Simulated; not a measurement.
# The valence band of Mg as photoemission sees it, part 2 of 3

What would valence photoemission of Mg look like, and what sets its shape?

DFT, PBE, plane-wave PAW, default files, scalar-relativistic (the session's first sound run).

So far. Step 2 (Self-consistent run, DOS and bands): At the Fermi level the DOS is 0.80 states/eV a cell.

**3. With r²SCAN**

This step: DFT, r2SCAN, plane-wave PAW, default files, scalar-relativistic.

The run is repeated with r²SCAN on the same cell, to see how much the levels hang on the functional.

input.yaml reads:

```yaml
crystal:
  lattice:
    - [3.2093, 0.0, 0.0]
    - [-1.60465, 2.7793353284, 0.0]
    - [0.0, 0.0, 5.2103]
  atoms:
    - { symbol: Mg, position: [0.6666666667, 0.3333333333, 0.75] }
    - { symbol: Mg, position: [0.3333333333, 0.6666666667, 0.25] }
kpoints:
  mp_grid: { grid: [12, 12, 8] }
  band_path:
    path:
      - [[0.0, 0.0, 0.0], [0.5, 0.0, 0.0], [0.333333, 0.333333, 0.0], [0.0, 0.0, 0.0], [0.0, 0.0, 0.5], [0.5, 0.0, 0.5], [0.333333, 0.333333, 0.5], [0.0, 0.0, 0.5]]
      - [[0.5, 0.0, 0.5], [0.5, 0.0, 0.0]]
      - [[0.333333, 0.333333, 0.5], [0.333333, 0.333333, 0.0]]
    npoints: 10
scf:
  occupations: { method: fermi_dirac, width: 0.05 }
  n_extra_bands: 8
hamiltonian:
  xc: r2scan
  pseudopotentials: { kind: paw }
output:
  forces: true
  stress: true
  dos:
    projected: true
    de: 0.05
    e_range: [-30, 12]
    nscf_kmesh: { grid: [24, 24, 12] }
  fatbands: true
```

On the command line:

```console
> dft run input.yaml --threads 2 --pin off --max-ram 4096MiB --backend cpu --events-out ev --progress --plain --runs-dir out
```

Numbers of over 12 decimals in the logs are rounded to 6 here.

What it wrote:

```text
[...]
Crystal: 2 atoms, lattice volume = 46.474 Å³
Basis set: ecut = 500 eV, 1165 PW (Γ), exchange–correlation on 96×96×160 points (64 copies of the dense FFT grid, shifted against one another)
Bands: 18, of which v1, the nominal top of the filled ones, is band 10 counted from 1 (9 counted from 0)
Symmetry: 24 space group operations
[...]
k-points: 95 of 1152
[...]
SCF iter   1: F=—  HF=-3852.801677 eV  |F-HF|=—  |Δ(HF+E_count)|=         —  Δρ=7.49e-3  dr2=8.43e-3  dr2_τ=5.76e-4  ethr=1.77e-3  ⟨swp⟩=5.6  Hψ=8717  notcnv=0  defer=71
[...]
SCF iter   6: F=-3852.809928 eV  HF=-3852.809928 eV  |F-HF|=1.36e-12  |Δ(HF+E_count)|=   1.19e-8  Δρ=4.93e-7  dr2=1.42e-10  dr2_τ=5.69e-12  ethr=7.24e-11  ⟨swp⟩=6.5  Hψ=6791  notcnv=0
SCF 1 converged in 6 iterations: F = -3852.809928 eV  dr2 = 1.42e-10
[...]
NSCF: frozen V_eff on 93 k-points
[...]
SCF converged after 6 iterations
Free energy (F): -3852.809928 eV
[...]
Internal energy: -3852.803735 eV  (E = F + TS)
E sigma→0 (E₀):  -3852.806831 eV
Entropy (-TS):   -0.006193 eV (-3.097 meV/atom)
Fermi energy:    5.493484 eV
[...]
--- Stress (GPa, compression-positive) ---
       -0.804577       0.000000       0.000000
        0.000000      -0.804577       0.000000
        0.000000       0.000000      -1.771914
  P = ⅓ Tr σ = -1.1270 GPa (-11.270 kbar)
--- Band table (eV; the first three rows and the last of 95) ---
  k-point 0: bands = [... 6 lower, -38.5355, -38.5355, -1.7684, 3.6860, 4.3778, 17.1701, 17.1701, 17.3284, ... 4 higher]
  k-point 1: bands = [... 6 lower, -38.5357, -38.5357, -1.6755, 2.6593, 5.5650, 17.1271, 17.2409, 17.2409, ... 4 higher]
  k-point 2: bands = [... 6 lower, -38.5362, -38.5362, -1.3973, 1.5142, 7.1915, 15.1203, 17.4438, 17.4438, ... 4 higher]
  k-point 94: bands = [... 6 lower, -38.5424, -38.5424, 5.7407, 5.7407, 6.1786, 6.1786, 7.4079, 7.4079, ... 4 higher]
```

It took 19 s on 2 threads of Arm Neoverse V1, shared host; peak memory 0.49 GiB; 37 s of CPU time.

This step gave:

```yaml
free_energy: -3852.8099 eV
energy_at_zero_smearing: -3852.8068 eV
smearing_term_ts: 0.006193 eV
fermi_energy: 5.493 eV
pressure: -1.127 GPa
share_of_occupied_states_in_no_projected_shell: 0.2936 of the occupied states in the window
dos_at_the_fermi_level: 0.7051 states/eV/cell
```

The electronic bands at the labelled points (eV, zero at the Fermi level; # counts the bands kept):

| point | #1 | #2 | #3 | #4 | #5 | #6 |
| --- | --- | --- | --- | --- | --- | --- |
| Γ | -7.35 | -1.90 | -1.21 | 11.59 | 11.59 | 11.74 |
| halfway | -6.05 | -0.70 | -0.02 | 4.07 | 8.41 | 8.44 |
| M | -2.36 | -2.20 | 2.78 | 3.08 | 3.53 | 3.98 |
| halfway | -1.95 | -1.79 | 2.62 | 3.17 | 3.50 | 3.88 |
| K | -0.79 | -0.60 | -0.60 | 4.35 | 4.35 | 4.57 |
| halfway | -5.63 | -0.29 | 0.35 | 4.15 | 4.75 | 9.07 |
| Γ | -7.35 | -1.90 | -1.21 | 11.59 | 11.59 | 11.74 |
| halfway | -6.98 | -4.07 | 1.61 | 9.54 | 11.86 | 11.86 |
| A | -5.88 | -5.88 | 5.33 | 5.33 | 12.33 | 12.33 |
| halfway | -4.60 | -4.60 | 5.06 | 5.06 | 6.70 | 6.70 |
| L | -1.25 | -1.25 | -0.40 | -0.40 | 8.45 | 8.45 |
| halfway | -0.85 | -0.85 | -0.01 | -0.01 | 4.57 | 4.57 |
| H | 0.16 | 0.16 | 0.59 | 0.59 | 1.82 | 1.82 |
| halfway | -4.18 | -4.18 | 5.18 | 5.18 | 5.69 | 5.69 |
| A | -5.88 | -5.88 | 5.33 | 5.33 | 12.33 | 12.33 |
| jump to L | -1.25 | -1.25 | -0.40 | -0.40 | 8.45 | 8.45 |
| halfway | -2.02 | -1.87 | 0.90 | 1.02 | 6.14 | 6.33 |
| M | -2.36 | -2.20 | 2.78 | 3.08 | 3.53 | 3.98 |
| jump to H | 0.16 | 0.16 | 0.59 | 0.59 | 1.82 | 1.82 |
| halfway | -0.45 | -0.31 | -0.31 | 2.33 | 2.90 | 2.90 |
| K | -0.79 | -0.60 | -0.60 | 4.35 | 4.35 | 4.57 |

Of the projections kept (Mg s, not projected), the largest for each band there; the rest of the weight can lie on other orbitals:

| point | #1 | #2 | #3 | #4 | #5 | #6 |
| --- | --- | --- | --- | --- | --- | --- |
| Γ | Mg s 1.00 | not projected 1.00 | Mg s 0.98 | not projected 1.00 | not projected 1.00 | not projected 1.00 |
| M | Mg s 0.57 | Mg s 0.88 | not projected 1.00 | not projected 1.00 | not projected 0.90 | not projected 0.75 |
| K | not projected 1.00 | Mg s 0.68 | Mg s 0.68 | not projected 1.00 | not projected 1.00 | not projected 1.00 |
| Γ | Mg s 1.00 | not projected 1.00 | Mg s 0.98 | not projected 1.00 | not projected 1.00 | not projected 1.00 |
| A | Mg s 0.99 | Mg s 0.99 | not projected 0.99 | not projected 0.99 | not projected 1.00 | not projected 1.00 |
| L | not projected 0.98 | not projected 0.98 | Mg s 0.91 | Mg s 0.91 | not projected 1.00 | not projected 1.00 |

The electronic bands as a text plot (rows in eV, shown from -7.4 to 5.0 only):

```
    4.7 |       *    *    *       *                *
    4.2 |          ****   *                        *        *   *
    3.7 |       *****  * *             *     *    *         *
    3.2 |        ***  * *        *               *             *
    2.7 |    *  ***      *              *     *   *         * **
    2.2 |     ***  *   *                        **           **
    1.6 |               *                      *           *
    1.1 |      *        **      *        *      *         *  *
    0.6 |    **     *  * *                    **
    0.1 |             *   *                 ** *         *   *
   -0.4 |   ** *     *    **   *          **  * *             ***
   -0.9 |****       **      **              **                  *
   -1.4 |  *    *  **      ** *           **     *       *
   -2.0 |**      ***  *      **                           ***
   -2.5 |        **            *         *        *        **
   -3.0 |       *      *
   -3.5 |                       *       *          *
   -4.0 |      *        *              *
   -4.5 |                             *
   -5.0 |     *          *       *                  **
   -5.6 |    *            *       * **                **
   -6.1 |                         **                    *
   -6.6 |   *              *     *
   -7.1 |***                *****
         Γ      M    K        Γ   A       L    H       A|L M|H  K
```

This run's widths, added to any smearing of the DOS itself: Gaussian 0.45 eV, Lorentzian 0.05 eV plus 0.08 an eV of depth. Intensity against binding energy, zero at the Fermi level; values in % of the maximum within 13 eV:

| binding energy (eV) | 21.2 eV | 60 eV | 1486.7 eV | 5950 eV | 8047.8 eV |
| --- | --- | --- | --- | --- | --- |
| -1.0 | 1.91 | 1.92 | 1.75 | 1.71 | 1.71 |
| -0.5 | 3.91 | 4.14 | 3.36 | 3.23 | 3.22 |
| 0.0 | 38.3 | 44.0 | 29.5 | 27.4 | 27.2 |
| 0.5 | 68.2 | 79.9 | 50.8 | 46.8 | 46.4 |
| 1.0 | 84.0 | 94.5 | 66.6 | 62.6 | 62.2 |
| 1.5 | 94.2 | 99.0 | 82.1 | 79.2 | 78.9 |
| 2.0 | 96.2 | 95.0 | 90.3 | 88.7 | 88.6 |
| 2.5 | 99.9 | 94.1 | 98.5 | 97.9 | 97.8 |
| 3.0 | 98.1 | 89.6 | 99.9 | 100.0 | 100.0 |
| 3.5 | 94.4 | 84.5 | 97.8 | 98.3 | 98.4 |
| 4.0 | 89.1 | 78.7 | 93.3 | 94.1 | 94.1 |
| 4.5 | 82.2 | 72.1 | 86.8 | 87.6 | 87.7 |
| 5.0 | 74.2 | 64.7 | 78.7 | 79.5 | 79.6 |
| 5.5 | 64.9 | 56.4 | 69.1 | 69.8 | 69.9 |
| 6.0 | 54.3 | 47.1 | 57.8 | 58.5 | 58.5 |
| 6.5 | 41.6 | 36.1 | 44.4 | 44.9 | 44.9 |
| 7.0 | 26.1 | 22.6 | 27.8 | 28.1 | 28.1 |
| 7.5 | 11.1 | 9.67 | 11.8 | 12.0 | 12.0 |
| 8.0 | 4.82 | 4.21 | 5.11 | 5.16 | 5.17 |
| 8.5 | 2.84 | 2.49 | 3.00 | 3.03 | 3.03 |

Maxima picked by a test of local sharpness, so broad peaks and shoulders can be missing; peaks within 0.45 eV of a curve's cut are left out. Valence peaks, by row:

| photon energy (eV) | binding energy (eV) | height (% of the maximum within 13 eV) | main shell | its share (%) |
| --- | --- | --- | --- | --- |
| 21.2 | 2.55 | 100 | Mg 3s | 90.46 |
| 60 | 1.35 | 100 | Mg 3s | 58.75 |
| 1487 | 2.85 | 100 | Mg 3s | 98.31 |
| 5950 | 2.95 | 100 | Mg 3s | 99.58 |
| 8048 | 2.95 | 100 | Mg 3s | 99.69 |

Spectra as before, but with a recipe of its own (widths, and in some runs the light), which changes peak heights and what is resolved: Gaussian 0.45 eV, Lorentzian 0.05 eV plus 0.08 times the binding energy, unpolarised light, analyser at 54.7°, Fermi edge at 300 K; some photon energies differ too.

The two runs compared:

| quantity | this run | base run | difference |
| --- | --- | --- | --- |
| DOS at the Fermi level (states/eV/cell) | 0.7051 | 0.8009 | -0.0958 |

**4. With PBEsol**

This step: DFT, PBEsol, plane-wave PAW, default files, scalar-relativistic.

The run is repeated with PBEsol on the same cell, to see how much the levels hang on the functional.

Edit input.yaml of step 3 so:

```diff
@@ -20,3 +20,3 @@
 hamiltonian:
-  xc: r2scan
+  xc: pbesol
   pseudopotentials: { kind: paw }
```

What it wrote:

```text
[...]
Crystal: 2 atoms, lattice volume = 46.474 Å³
Basis set: ecut = 420 eV, 941 PW (Γ), exchange–correlation on 48×48×72 points (8 copies of the dense FFT grid, shifted against one another)
Bands: 18, of which v1, the nominal top of the filled ones, is band 10 counted from 1 (9 counted from 0)
Symmetry: 24 space group operations
[...]
k-points: 95 of 1152
[...]
SCF iter   1: F=—  HF=-3824.098385 eV  |F-HF|=—  |Δ(HF+E_count)|=         —  Δρ=1.93e-3  dr2=8.99e-4  ethr=1.77e-3  ⟨swp⟩=5.4  Hψ=8349  notcnv=0  defer=65
[...]
SCF iter   6: F=-3824.097224 eV  HF=-3824.097224 eV  |F-HF|=9.14e-11  |Δ(HF+E_count)|=   2.29e-8  Δρ=5.29e-7  dr2=5.13e-11  ethr=9.49e-11  ⟨swp⟩=5.3  Hψ=6376  notcnv=0
SCF 1 converged in 6 iterations: F = -3824.097224 eV  dr2 = 5.13e-11
[...]
SCF converged after 6 iterations
Free energy (F): -3824.097224 eV
[...]
Internal energy: -3824.089428 eV  (E = F + TS)
E sigma→0 (E₀):  -3824.093326 eV
Entropy (-TS):   -0.007796 eV (-3.898 meV/atom)
Fermi energy:    5.448365 eV
[...]
--- Stress (GPa, compression-positive) ---
       -0.857018       0.000000       0.000000
        0.000000      -0.857018       0.000000
        0.000000       0.000000      -1.706828
  P = ⅓ Tr σ = -1.1403 GPa (-11.403 kbar)
--- Band table (eV; the first three rows and the last of 95) ---
  k-point 0: bands = [... 6 lower, -37.0887, -37.0887, -1.3689, 3.8476, 4.2671, 16.3723, 16.3723, 16.4588, ... 4 higher]
  k-point 1: bands = [... 6 lower, -37.0889, -37.0889, -1.2818, 2.7948, 5.4703, 16.3488, 16.4418, 16.4418, ... 4 higher]
  k-point 2: bands = [... 6 lower, -37.0894, -37.0894, -1.0211, 1.7118, 7.0046, 14.4474, 16.6429, 16.6429, ... 4 higher]
  k-point 94: bands = [... 6 lower, -37.0961, -37.0961, 5.7154, 5.7154, 6.1826, 6.1826, 7.0225, 7.0225, ... 4 higher]
```

The job ended after 8.8 s (2 threads; peak memory 0.39 GiB; 17 s of CPU time).

Numbers from this step:

```yaml
free_energy: -3824.0972 eV
energy_at_zero_smearing: -3824.0933 eV
smearing_term_ts: 0.007796 eV
fermi_energy: 5.448 eV
pressure: -1.140 GPa
share_of_occupied_states_in_no_projected_shell: 0.2749 of the occupied states in the window
dos_at_the_fermi_level: 0.8017 states/eV/cell
```

The electronic bands at the labelled points (eV, zero at the Fermi level; # counts the bands kept):

| point | #1 | #2 | #3 | #4 | #5 | #6 |
| --- | --- | --- | --- | --- | --- | --- |
| Γ | -6.89 | -1.67 | -1.25 | 10.86 | 10.86 | 10.94 |
| halfway | -5.67 | -0.56 | -0.10 | 3.76 | 7.82 | 7.96 |
| M | -2.13 | -2.13 | 2.63 | 3.00 | 3.23 | 3.65 |
| halfway | -1.75 | -1.74 | 2.51 | 3.00 | 3.38 | 3.57 |
| K | -0.62 | -0.60 | -0.60 | 4.09 | 4.09 | 4.27 |
| halfway | -5.27 | -0.18 | 0.26 | 3.92 | 4.32 | 8.51 |
| Γ | -6.89 | -1.67 | -1.25 | 10.86 | 10.86 | 10.94 |
| halfway | -6.54 | -3.81 | 1.49 | 8.93 | 11.13 | 11.13 |
| A | -5.50 | -5.50 | 4.98 | 4.98 | 11.60 | 11.60 |
| halfway | -4.31 | -4.31 | 4.76 | 4.76 | 6.25 | 6.25 |
| L | -1.09 | -1.09 | -0.46 | -0.46 | 7.96 | 7.96 |
| halfway | -0.73 | -0.73 | -0.07 | -0.07 | 4.24 | 4.24 |
| H | 0.20 | 0.20 | 0.67 | 0.67 | 1.50 | 1.50 |
| halfway | -3.91 | -3.91 | 4.90 | 4.90 | 5.32 | 5.32 |
| A | -5.50 | -5.50 | 4.98 | 4.98 | 11.60 | 11.60 |
| jump to L | -1.09 | -1.09 | -0.46 | -0.46 | 7.96 | 7.96 |
| halfway | -1.81 | -1.80 | 0.87 | 0.90 | 5.79 | 5.94 |
| M | -2.13 | -2.13 | 2.63 | 3.00 | 3.23 | 3.65 |
| jump to H | 0.20 | 0.20 | 0.67 | 0.67 | 1.50 | 1.50 |
| halfway | -0.31 | -0.31 | -0.30 | 2.27 | 2.61 | 2.61 |
| K | -0.62 | -0.60 | -0.60 | 4.09 | 4.09 | 4.27 |

Of the projections kept (Mg s, not projected), the largest for each band there; the rest of the weight can lie on other orbitals:

| point | #1 | #2 | #3 | #4 | #5 | #6 |
| --- | --- | --- | --- | --- | --- | --- |
| Γ | Mg s 1.00 | not projected 1.00 | Mg s 0.98 | not projected 1.00 | not projected 1.00 | not projected 1.00 |
| M | Mg s 0.59 | Mg s 0.90 | not projected 1.00 | not projected 1.00 | not projected 0.91 | not projected 0.74 |
| K | not projected 1.00 | Mg s 0.71 | Mg s 0.71 | not projected 1.00 | not projected 1.00 | not projected 1.00 |
| Γ | Mg s 1.00 | not projected 1.00 | Mg s 0.98 | not projected 1.00 | not projected 1.00 | not projected 1.00 |
| A | Mg s 0.99 | Mg s 0.99 | not projected 1.00 | not projected 1.00 | not projected 1.00 | not projected 1.00 |
| L | not projected 0.95 | not projected 0.95 | Mg s 0.89 | Mg s 0.89 | not projected 1.00 | not projected 1.00 |

The electronic bands as a text plot (rows in eV, shown from -6.9 to 5.9 only):

```
    5.6 |         * ****          *                 **    *
    5.1 |   *  *   * **            ***      *         ***       *
    4.5 |       *     *   *           *            *       *
    4.0 |       *   ***   *       *                *        *   *
    3.5 |        ****    *             *     *    *         *
    2.9 |        ***  ****       *               **            *
    2.4 |    *  **                      *     *             * **
    1.9 |     ***  *   **                       **         * **
    1.3 |      *        *                *     **            *
    0.8 |     *     *  * *      *              *          *
    0.3 |    **       *  **                  ***             *
   -0.2 |   ** *          *    *          *** *          *    **
   -0.8 |  **        *     **              ***  *               *
   -1.3 |***    *  **      ****           *      *       *
   -1.8 |*        **  *      **                           **
   -2.4 |        *             *         *        *         *
   -2.9 |       *      *
   -3.4 |                       *       *          *
   -4.0 |      *        *              *
   -4.5 |     *          *       *    *             *
   -5.0 |    *            *       *  *               **
   -5.6 |                         ***                  **
   -6.1 |   *              *     *
   -6.6 |***                *****
         Γ      M    K        Γ   A       L    H       A|L M|H  K
```

The DOS has structure finer than the step of the table below, so its rows give means over 0.5 eV, whole bins alone (the curve runs from -8.38 to 9.12 eV). Peaks (eV: height): total -1.07: 0.951, 8.82: 1.49; Mg 3s -2.38: 0.578, 0.53: 0.346; Mg 3p* 8.82: 1.46.

* holds the states left over by the projection beside any projected weight of its own. The DOS by E, zero at the Fermi level; means over each step; values in states/eV/cell:

| E (eV) | total | Mg 3s | Mg 3p* |
| --- | --- | --- | --- |
| -7.5 | 0 | 0 | 0 |
| -7.0 | 0.0197 | 0.0197 | 9.0e-6 |
| -6.5 | 0.187 | 0.187 | 1.9e-4 |
| -6.0 | 0.295 | 0.295 | 8.1e-4 |
| -5.5 | 0.374 | 0.372 | 0.00235 |
| -5.0 | 0.441 | 0.435 | 0.00566 |
| -4.5 | 0.500 | 0.488 | 0.0122 |
| -4.0 | 0.554 | 0.530 | 0.0243 |
| -3.5 | 0.606 | 0.560 | 0.0453 |
| -3.0 | 0.655 | 0.575 | 0.0803 |
| -2.5 | 0.712 | 0.574 | 0.138 |
| -2.0 | 0.755 | 0.530 | 0.225 |
| -1.5 | 0.825 | 0.461 | 0.364 |
| -1.0 | 0.896 | 0.366 | 0.530 |
| -0.5 | 0.765 | 0.254 | 0.510 |
| 0.0 | 0.799 | 0.298 | 0.501 |
| 0.5 | 0.919 | 0.327 | 0.592 |
| 1.0 | 1.03 | 0.247 | 0.788 |
| 1.5 | 0.920 | 0.156 | 0.764 |
| 2.0 | 1.00 | 0.190 | 0.815 |
| 2.5 | 1.06 | 0.164 | 0.900 |
| 3.0 | 1.06 | 0.140 | 0.920 |
| 3.5 | 1.17 | 0.128 | 1.04 |
| 4.0 | 1.10 | 0.0772 | 1.02 |
| 4.5 | 1.12 | 0.0637 | 1.06 |
| 5.0 | 1.08 | 0.0576 | 1.03 |
| 5.5 | 1.18 | 0.0785 | 1.10 |
| 6.0 | 1.22 | 0.0746 | 1.15 |
| 6.5 | 1.29 | 0.0616 | 1.22 |
| 7.0 | 1.34 | 0.0470 | 1.29 |
| 7.5 | 1.31 | 0.0333 | 1.27 |
| 8.0 | 1.31 | 0.0247 | 1.28 |
| 8.5 | 1.39 | 0.0261 | 1.36 |

Maxima picked by a test of local sharpness, so broad peaks and shoulders can be missing; peaks within 0.45 eV of a curve's cut are left out. Valence peaks, by row:

| photon energy (eV) | binding energy (eV) | height (% of the maximum within 13 eV) | main shell | its share (%) |
| --- | --- | --- | --- | --- |
| 21.2 | 2.3 | 100 | Mg 3s | 88.19 |
| 40.8 | 2.2 | 94.86 | Mg 3s | 82 |
| 40.8 | 1.15 | 100 | Mg 3s | 57.55 |
| 100 | 2.2 | 96.48 | Mg 3s | 83.02 |
| 100 | 1.15 | 100 | Mg 3s | 59.26 |
| 1487 | 2.65 | 99.99 | Mg 3s | 98.21 |
| 1487 | 2.5 | 100 | Mg 3s | 97.93 |
| 5950 | 2.8 | 100 | Mg 3s | 99.55 |

Spectra as before, but with a recipe of its own (widths, and in some runs the light), which changes peak heights and what is resolved: Gaussian 0.1 eV, Lorentzian 0.2 eV plus 0.03 times the binding energy, unpolarised light, analyser at 45°, Fermi edge at 20 K; some photon energies differ too.

Side by side:

| quantity | this run | base run | difference |
| --- | --- | --- | --- |
| DOS at the Fermi level (states/eV/cell) | 0.8017 | 0.8009 | 8.0e-4 |

(Part 2 of 3 ends here.)

[Logs are printed without paths, hosts, clocks, repeated set-up lines and the standing remarks that a program may print on its own settings, such as how far it seeks lower states.]

[Hosts, paths, dates, database ids (printed as entryN), source tags and the programs' standing remarks are cut or masked in the printed files.]

[Maps of the electrostatic potential energy from the program leave out the sawtooth potential of an applied field or a dipole correction, so their vacuum need not be flat; work functions include it.]

[Peak lists hold at most the 14 tallest peaks of each spectrum; further lines can be left out.]
